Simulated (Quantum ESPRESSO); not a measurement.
## Bands by layer and vacuum level of monolayer T-CdBr2

How far below the vacuum do the levels of monolayer T-CdBr2 lie, and where along the normal do they sit? Spin–orbit coupling is left out of the bands unless a step names it.

Calculated with Quantum ESPRESSO 7.5; DFT, PBEsol, plane waves, ultrasoft GBRV pseudopotentials, scalar-relativistic.

Most raw output is cut from this account.

The database entry behind the starting cell has ideal inner coordinates that were not refined, so it need not match the best structure at ambient conditions.

## (1) The starting structure

Symmetry: R-3m, No. 166, trigonal system. Conventional cell: a = 3.950 Å, b = 3.950 Å, c = 18.670 Å, α = 90.00°, β = 90.00°, γ = 120.00°. Nearest to Cd lie 6 Br at 2.76 Å. Nearest to Br lie 3 Cd at 2.76 Å. Farther neighbours and most contacts between anions are not listed.

## (2) The crystal that the slab is cut from

The crystal itself, as given and without relaxation, is the reference for what the surface changes.

scf.in reads:

```
&control
  calculation = 'scf'
  prefix = 'pes'
  outdir = './tmp'
  pseudo_dir = './pp'
  tprnfor = .true.
  tstress = .true.
/
&system
  ibrav = 0
  nat = 3
  ntyp = 2
  ecutwfc = 40.0
  ecutrho = 200.0
  occupations = 'smearing'
  nbnd = 17
  smearing = 'fd'
  degauss = 0.00147
/
&electrons
  conv_thr = 1.8e-08
  mixing_beta = 0.5
  electron_maxstep = 120
/
ATOMIC_SPECIES
Cd 112.4140 cd_pbesol_v1.uspp.F.UPF
Br 79.9040 br_pbesol_v1.4.uspp.F.UPF
CELL_PARAMETERS angstrom
 1.975000000 1.140266782 6.223333333
 -1.975000000 1.140266782 6.223333333
 0.000000000 -2.280533563 6.223333333
ATOMIC_POSITIONS crystal
Cd 0.000000000 0.000000000 0.000000000
Br 0.750000000 0.750000000 0.750000000
Br 0.250000000 0.250000000 0.250000000
K_POINTS automatic
8 8 8 0 0 0
```

Command:

```bash
$ OMP_NUM_THREADS=1 mpirun -n 4 pw.x -nk 4 -in scf.in > scf.out
```

It took 1.8 min on 4 MPI ranks of Intel Xeon at 2.50GHz (Skylake/Cascade Lake), shared host; 7.2 min of CPU time.

Numbers from this step:

- free energy: -2662.5682 eV
- Fermi energy: 5.610 eV
- pressure: 0.718 GPa
- gap on the k-mesh: 2.723 eV

At this level the gap is 2.72 eV on the k-mesh of the self-consistent run, which can miss the band edges.

## (3) Relaxation

System of this step: CdBr2. The cell holds 3 atoms: 2 Br and 1 Cd. Cell: a = 3.950 Å, b = 3.950 Å, c = 18.112 Å, α = 90.0°, β = 90.0°, γ = 120.0°. It derives from CdBr2. How the cell was made: sheets cut from a layered crystal; 1 sheet. Regions: L1, 1 atom (1 Br); L2, 1 atom (1 Cd); L3, 1 atom (1 Br). Vacuum lies along c.

Levels and vacuum steps follow bond lengths, so the atoms are relaxed first. A dispersion term is on.

relax.in reads:

```
&control
  calculation = 'relax'
  prefix = 'pes'
  outdir = './tmp'
  pseudo_dir = './pp'
  tprnfor = .true.
  nstep = 45
  forc_conv_thr = 0.00117
/
&system
  ibrav = 0
  nat = 3
  ntyp = 2
  ecutwfc = 40.0
  ecutrho = 200.0
  occupations = 'smearing'
  nbnd = 21
  smearing = 'fd'
  degauss = 0.00147
  vdw_corr = 'dft-d3'
  dftd3_version = 4
/
&electrons
  conv_thr = 1.8e-08
  mixing_beta = 0.3
  electron_maxstep = 120
  mixing_mode = 'local-TF'
/
&ions
/
ATOMIC_SPECIES
Br 79.9040 br_pbesol_v1.4.uspp.F.UPF
Cd 112.4140 cd_pbesol_v1.uspp.F.UPF
CELL_PARAMETERS angstrom
 3.950000000 0.000000000 0.000000000
 -1.975000000 3.420800345 0.000000000
 0.000000000 0.000000000 18.111666667
ATOMIC_POSITIONS crystal
Br 0.333333333 0.666666667 0.585902273
Cd 0.666666667 0.333333333 0.500000000
Br 0.000000000 0.000000000 0.414097727
K_POINTS automatic
6 6 1 0 0 0
```

Command:

```bash
$ OMP_NUM_THREADS=1 mpirun -n 4 pw.x -nk 4 -in relax.in > relax.out
```

The job ended after 2.1 min (4 MPI ranks; 8.2 min of CPU time).

Hardly anything moved in the relaxation; the energy changed by under 0.2 meV an atom.

Numbers from this step:

```yaml
free_energy: -2663.0430 eV
fermi_energy: -2.376 eV
gap_on_the_k_mesh: 3.321 eV
```

## (4) Self-consistent run

The self-consistent run comes first.

scf.in reads:

```
&control
  calculation = 'scf'
  prefix = 'pes'
  outdir = './tmp'
  pseudo_dir = './pp'
  tprnfor = .true.
/
&system
  ibrav = 0
  nat = 3
  ntyp = 2
  ecutwfc = 40.0
  ecutrho = 200.0
  occupations = 'smearing'
  nbnd = 21
  smearing = 'fd'
  degauss = 0.00147
/
&electrons
  conv_thr = 1.8e-08
  mixing_beta = 0.3
  electron_maxstep = 120
  mixing_mode = 'local-TF'
/
ATOMIC_SPECIES
Br 79.9040 br_pbesol_v1.4.uspp.F.UPF
Cd 112.4140 cd_pbesol_v1.uspp.F.UPF
CELL_PARAMETERS angstrom
 3.949999880 0.000000000 0.000000000
 -1.974999940 3.420798650 0.000000000
 0.000000000 0.000000000 18.111665850
ATOMIC_POSITIONS crystal
Br 0.333333330 0.666666670 0.586076890
Cd 0.666666670 0.333333330 0.500000000
Br 0.000000000 0.000000000 0.413923110
K_POINTS automatic
12 12 1 0 0 0
```

Command:

```bash
$ OMP_NUM_THREADS=1 mpirun -n 4 pw.x -nk 4 -in scf.in > scf.out
```

Wall time 1.7 min (4 MPI ranks).

Numbers from this step:

```
free energy       : -2662.5615 eV
Fermi energy      : -2.246 eV
gap on the k-mesh : 3.322 eV
```

## (5) Planar potential and vacuum level

pp.x writes the bare plus Hartree potential and average.x takes its planar mean, whose flat part in the vacuum is the vacuum level.

pp.in reads:

```
&inputpp
  prefix = 'pes'
  outdir = './tmp'
  filplot = 'v.dat'
  plot_num = 11
/
```

average.in reads:

```
1
v.dat
1.0
400
3
3.779
```

Command:

```bash
$ OMP_NUM_THREADS=1 pp.x -in pp.in > pp.out
$ OMP_NUM_THREADS=1 average.x < average.in > average.out
```

Elapsed: 5.9 s, on 1 MPI rank.

This step gave:

```yaml
ionisation_potential_upper_face: 7.147 eV
upper_vacuum_level_less_the_lowest_empty_level_kohn_sham_affinity: 3.825 eV
ionisation_potential_lower_face: 7.147 eV
```

From the valence-band maximum. Planar mean, electrostatic potential against z:

| z (Å) | planar mean, electrostatic potential (eV) |
| --- | --- |
| 0.0 | 7.15 |
| 0.5 | 7.15 |
| 1.0 | 7.15 |
| 1.5 | 7.15 |
| 2.0 | 7.15 |
| 2.5 | 7.15 |
| 3.0 | 7.15 |
| 3.5 | 7.15 |
| 4.0 | 7.15 |
| 4.5 | 7.14 |
| 5.0 | 7.13 |
| 5.5 | 7.08 |
| 6.0 | 6.80 |
| 6.5 | 5.39 |
| 7.0 | 1.90 |
| 7.5 | 8.78 |
| 8.0 | -0.435 |
| 8.5 | -2.18 |
| 9.0 | -4.65 |
| 9.5 | -2.87 |
| 10.0 | -1.35 |
| 10.5 | 7.86 |
| 11.0 | 3.37 |
| 11.5 | 4.65 |
| 12.0 | 6.64 |
| 12.5 | 7.05 |
| 13.0 | 7.13 |
| 13.5 | 7.14 |
| 14.0 | 7.15 |
| 14.5 | 7.15 |
| 15.0 | 7.15 |
| 15.5 | 7.15 |
| 16.0 | 7.15 |
| 16.5 | 7.15 |
| 17.0 | 7.15 |
| 17.5 | 7.15 |
| 18.0 | 7.15 |

## (6) Bands by layer

The bands are solved at chosen points on the fixed potential, and their plane-wave coefficients give each state's share by layer.

bands.in reads:

```
&control
  calculation = 'bands'
  prefix = 'pes'
  outdir = './tmp'
  pseudo_dir = './pp'
  verbosity = 'high'
/
&system
  ibrav = 0
  nat = 3
  ntyp = 2
  ecutwfc = 40.0
  ecutrho = 200.0
  occupations = 'smearing'
  nbnd = 21
  smearing = 'fd'
  degauss = 0.00147
/
&electrons
  conv_thr = 1.8e-08
  mixing_beta = 0.3
  electron_maxstep = 120
  mixing_mode = 'local-TF'
  diago_full_acc = .true.
/
ATOMIC_SPECIES
Br 79.9040 br_pbesol_v1.4.uspp.F.UPF
Cd 112.4140 cd_pbesol_v1.uspp.F.UPF
CELL_PARAMETERS angstrom
 3.949999880 0.000000000 0.000000000
 -1.974999940 3.420798650 0.000000000
 0.000000000 0.000000000 18.111665850
ATOMIC_POSITIONS crystal
Br 0.333333330 0.666666670 0.586076890
Cd 0.666666670 0.333333330 0.500000000
Br 0.000000000 0.000000000 0.413923110
K_POINTS crystal
48
 0.33333333 0.33333333 0.00000000 1
 0.31666667 0.31666667 0.00000000 1
 0.30000000 0.30000000 0.00000000 1
 0.28333333 0.28333333 0.00000000 1
 0.26666667 0.26666667 0.00000000 1
 0.25000000 0.25000000 0.00000000 1
 ! [... 40 more points ...]
 0.36666667 0.26666667 0.00000000 1
 0.35000000 0.30000000 0.00000000 1
```

Command:

```bash
$ OMP_NUM_THREADS=1 mpirun -n 4 pw.x -nk 4 -in bands.in > bands.out
```

Run time: 2.5 min. Hardware: 4 MPI ranks.

A(k,E), total over k along the path and E. Zero: valence-band maximum.

Values in eV⁻¹, 12 rows by 16 columns, each cell a mean:
```
0.77 0.79 0.79 0.81 0.88 0.53 0.19 0.30 0.81 0.88 0.88 0.81 0.70 0.83 0.86 0.78
0.05 0.05 0.06 0.06 0.10 0.52 0.88 0.76 0.21 0.08 0.10 0.20 0.31 0.17 0.07 0.05
0.04 0.04 0.04 0.04 0.05 0.07 0.10 0.09 0.06 0.05 0.05 0.05 0.05 0.05 0.04 0.04
0.05 0.06 0.06 0.07 0.08 0.10 0.12 0.11 0.09 0.08 0.07 0.07 0.07 0.07 0.06 0.05
0.19 0.22 0.25 0.27 0.41 0.82 1.31 1.07 0.72 0.58 0.50 0.47 0.45 0.33 0.23 0.19
1.78 1.76 1.90 2.39 2.78 3.52 3.27 3.46 3.16 2.30 1.76 1.67 1.66 1.75 1.79 1.78
0.75 1.21 1.51 1.87 1.79 0.70 0.46 0.52 1.14 1.83 1.83 1.84 1.84 1.80 1.33 0.75
2.32 1.86 1.46 0.65 0.23 0.19 0.18 0.18 0.21 0.48 1.01 0.84 0.57 0.76 1.59 2.32
0.98 0.98 0.96 0.94 0.91 0.90 0.89 0.89 0.90 0.93 0.96 1.16 1.39 1.29 1.06 0.98
0.25 0.24 0.19 0.14 0.11 0.10 0.10 0.10 0.10 0.12 0.18 0.27 0.33 0.32 0.28 0.25
0.17 0.17 0.14 0.13 0.10 0.10 0.10 0.10 0.10 0.11 0.14 0.15 0.15 0.15 0.17 0.17
1.96 1.92 1.66 1.40 1.13 1.09 1.09 1.09 1.11 1.22 1.59 1.84 1.94 1.92 2.01 1.96
```
Columns: k along the path (Å⁻¹) from 0 to 2.51; rows upwards: E (eV) from -6.51 to 4.55.

A(k,E), top over k along the path and E. Zero: valence-band maximum.

Ten even steps from '_' (0.01 eV⁻¹) to '@' (1.36 eV⁻¹), each cell a mean:
```
::::::::::::::::..______________........____________..::::::
________________..::..______..::..______..::::::::....______
____________________..::::::..______________________________
____________________________________________________________
____________________________________________________________
____________________________________________________________
____________________________________________________________
____________________________________________________________
________________....::--==--::::..................__________
----------==++**####%%@@@@@@%%**======++++**********++==----
==========++++++**%%@@%%##%%@@@@@@##==--::........::------==
____..------::==**==::........--==++****++======--::....____
----------==++==..______________..--::::::------==++++==----
##**++++==--..______________________..--..________....--**##
..........______________________________::--::::::----::::..
..........::::::::::::::::::::::::::::::....................
..........______________________________....::::::::::......
____________________________________________________________
____________________________________________________________
____________________________________________________________
____________________________________________________________
____________________________________________________________
```
Columns: k along the path (Å⁻¹) from 0 to 2.51; rows upwards: E (eV) from -6.51 to 4.55.

A(k,E), middle over k along the path and E. Zero: valence-band maximum.

Ten even steps from '_' (0.01 eV⁻¹) to '@' (2.12 eV⁻¹), each cell a mean:
```
................__________________......____________........
__________________..__________..________............________
______________________......________________________________
____________________________________________________________
____________________________________________________________
____________________________________________________________
____________________________________________________________
____________________________________________________________
____________________________________________________________
____________________________________________________________
__________________....______......__________________________
____________________________________________________________
__________....____________________________________....______
..........______________________________________________....
____________________________________________________________
__________..............................____________________
__________________________________________................__
____________________________________________________________
____________________________________________________________
____________________________________________________________
..........________________________________..................
@@@@@@@@%%##**++++++++++++++++++++++**##%%@@@@@@@@@@@@@@@@@@
```
Columns: k along the path (Å⁻¹) from 0 to 2.51; rows upwards: E (eV) from -6.51 to 4.55.

Peaks of A(k,E) at the labelled points: for each region the eleven nearest the zero at most, each over 6 % of that point's highest, and the highest may be left out; weight and spread sum the levels within three half widths or 0.3 eV, so near peaks share levels. Peaks of the spectral function, the first 40 of 47 rows:

| point | weight on | E (eV) | A (1/eV) | weight near the peak | rms spread of levels (eV) |
| --- | --- | --- | --- | --- | --- |
| K | total | -3.56 | 2.238 | 1 | 0 |
| K | total | -2.32 | 4.722 | 3 | 0.144 |
| K | total | -2.04 | 3.087 | 3 | 0.144 |
| K | total | -0.48 | 4.301 | 2 | 0 |
| K | total | 4.44 | 2.128 | 1 | 0 |
| K | top | -3.56 | 0.535 | 0.239 | 0 |
| K | top | -2.3 | 1.382 | 0.936 | 0.148 |
| K | top | -2.04 | 1.039 | 0.936 | 0.148 |
| K | top | -0.48 | 1.377 | 0.641 | 0 |
| K | top | 4.44 | 0.504 | 0.237 | 0 |
| K | middle | -3.56 | 0.451 | 0.2 | 0 |
| K | middle | -2.32 | 0.671 | 0.324 | 0.073 |
| K | middle | -0.48 | 0.368 | 0.169 | 0 |
| K | middle | 4.44 | 0.594 | 0.279 | 0 |
| Γ | total | -3.2 | 2.167 | 1 | 0 |
| Γ | total | -0.84 | 2.89 | 3 | 0.175 |
| Γ | total | -0.48 | 4.942 | 3 | 0.175 |
| Γ | total | 0 | 4.695 | 2 | 0 |
| Γ | total | 3.32 | 2.163 | 1 | 0 |
| Γ | top | -3.2 | 0.512 | 0.236 | 0 |
| Γ | top | -0.82 | 0.897 | 1.015 | 0.168 |
| Γ | top | -0.48 | 1.768 | 1.015 | 0.168 |
| Γ | top | 0 | 1.735 | 0.744 | 0 |
| Γ | top | 3.32 | 0.498 | 0.229 | 0 |
| Γ | middle | -3.2 | 0.476 | 0.22 | 0 |
| Γ | middle | -0.84 | 0.209 | 0.149 | 0.184 |
| Γ | middle | -0.48 | 0.185 | 0.149 | 0.184 |
| Γ | middle | 0 | 0.217 | 0.092 | 0 |
| Γ | middle | 3.32 | 0.397 | 0.186 | 0 |
| M | total | -6.5 | 5.704 | 4 | 0.139 |
| M | total | -3.66 | 2.261 | 1 | 0 |
| M | total | -2.94 | 2.284 | 1 | 0 |
| M | total | -1.48 | 4.134 | 2 | 0.034 |
| M | total | -0.28 | 3.148 | 2 | 0.094 |
| M | total | -0.2 | 3.141 | 2 | 0.094 |
| M | total | 3.76 | 2.136 | 1 | 0 |
| M | top | -3.66 | 0.557 | 0.245 | 0 |
| M | top | -2.94 | 0.69 | 0.306 | 0 |
| M | top | -1.48 | 1.283 | 0.621 | 0.034 |
| M | top | -0.18 | 1.1 | 0.674 | 0.093 |

States with weight above 0.08 nearest the zero at K of the zone, within the window kept, -6.8 to 4.5 eV (levels that the program groups as degenerate share a row):

| E (eV) | weight, total | weight, top | weight, middle |
| --- | --- | --- | --- |
| -6.71 | 2.00 | 0.08 | 1.00 |
| -6.58 | 2.00 | 0.05 | 1.67 |
| -6.55 | 1.00 | 0.03 | 0.45 |
| -3.56 | 1.00 | 0.24 | 0.20 |
| -2.31 | 2.00 | 0.57 | 0.30 |
| -2.01 | 1.00 | 0.36 | 0.02 |
| -0.48 | 2.00 | 0.64 | 0.17 |
| 4.45 | 1.00 | 0.24 | 0.28 |

States with weight above 0.08 nearest the zero at Γ of the zone, within the window kept, -6.8 to 4.5 eV (levels that the program groups as degenerate share a row):

| E (eV) | weight, total | weight, top | weight, middle |
| --- | --- | --- | --- |
| -6.77 | 1.00 | 0.04 | 0.52 |
| -6.59 | 2.00 | 0.02 | 1.31 |
| -3.19 | 1.00 | 0.24 | 0.22 |
| -0.85 | 1.00 | 0.29 | 0.08 |
| -0.48 | 2.00 | 0.72 | 0.07 |
| 0.00 | 2.00 | 0.74 | 0.09 |
| 3.32 | 1.00 | 0.23 | 0.19 |

States with weight above 0.08 nearest the zero at M of the zone, within the window kept, -6.8 to 4.5 eV (levels that the program groups as degenerate share a row):

| E (eV) | weight, total | weight, top | weight, middle |
| --- | --- | --- | --- |
| -6.62 | 1.00 | 0.06 | 0.44 |
| -6.48 | 1.00 | 0.00 | 0.84 |
| -6.45 | 1.00 | 0.04 | 0.58 |
| -3.65 | 1.00 | 0.24 | 0.20 |
| -2.93 | 1.00 | 0.31 | 0.11 |
| -1.51 | 1.00 | 0.30 | 0.13 |
| -1.45 | 1.00 | 0.32 | 0.08 |
| -0.33 | 1.00 | 0.29 | 0.10 |
| -0.15 | 1.00 | 0.39 | 0.03 |
| 3.77 | 1.00 | 0.23 | 0.27 |

## (7) Results

| Property | Result |
| --- | --- |
| ionisation potential | 7.15 eV |
| electron affinity (Kohn–Sham) | 3.83 eV |

The valence top of monolayer T-CdBr2 lies 7.15 eV below the vacuum and the lowest empty level 3.83 eV. The gap on the path is direct at Γ. The scalar-relativistic gap is 0.60 eV wider than in the crystal as given, the usual direction, since the bands that disperse along the stacking narrow in few sheets; relaxation of the sheet may add to it. The in-plane lattice is the parent's, not this functional's own, and band edges are sensitive to such strain. Spin–orbit coupling is left out, which matters for the heavy atoms here. The affinity uses the Kohn–Sham gap, which is too small, so the true affinity is lower and the true ionisation potential usually higher.

[Logs are printed without paths, hosts, clocks, repeated set-up lines and the standing remarks that a program may print on its own settings, such as how far it seeks lower states.]

[Hosts, paths, dates, database ids (printed as entryN), source tags and the programs' standing remarks are cut or masked in the printed files.]

[Maps of the electrostatic potential energy from the unnamed code leave out the sawtooth potential of an applied field or a dipole correction, so their vacuum need not be flat; work functions include it.]
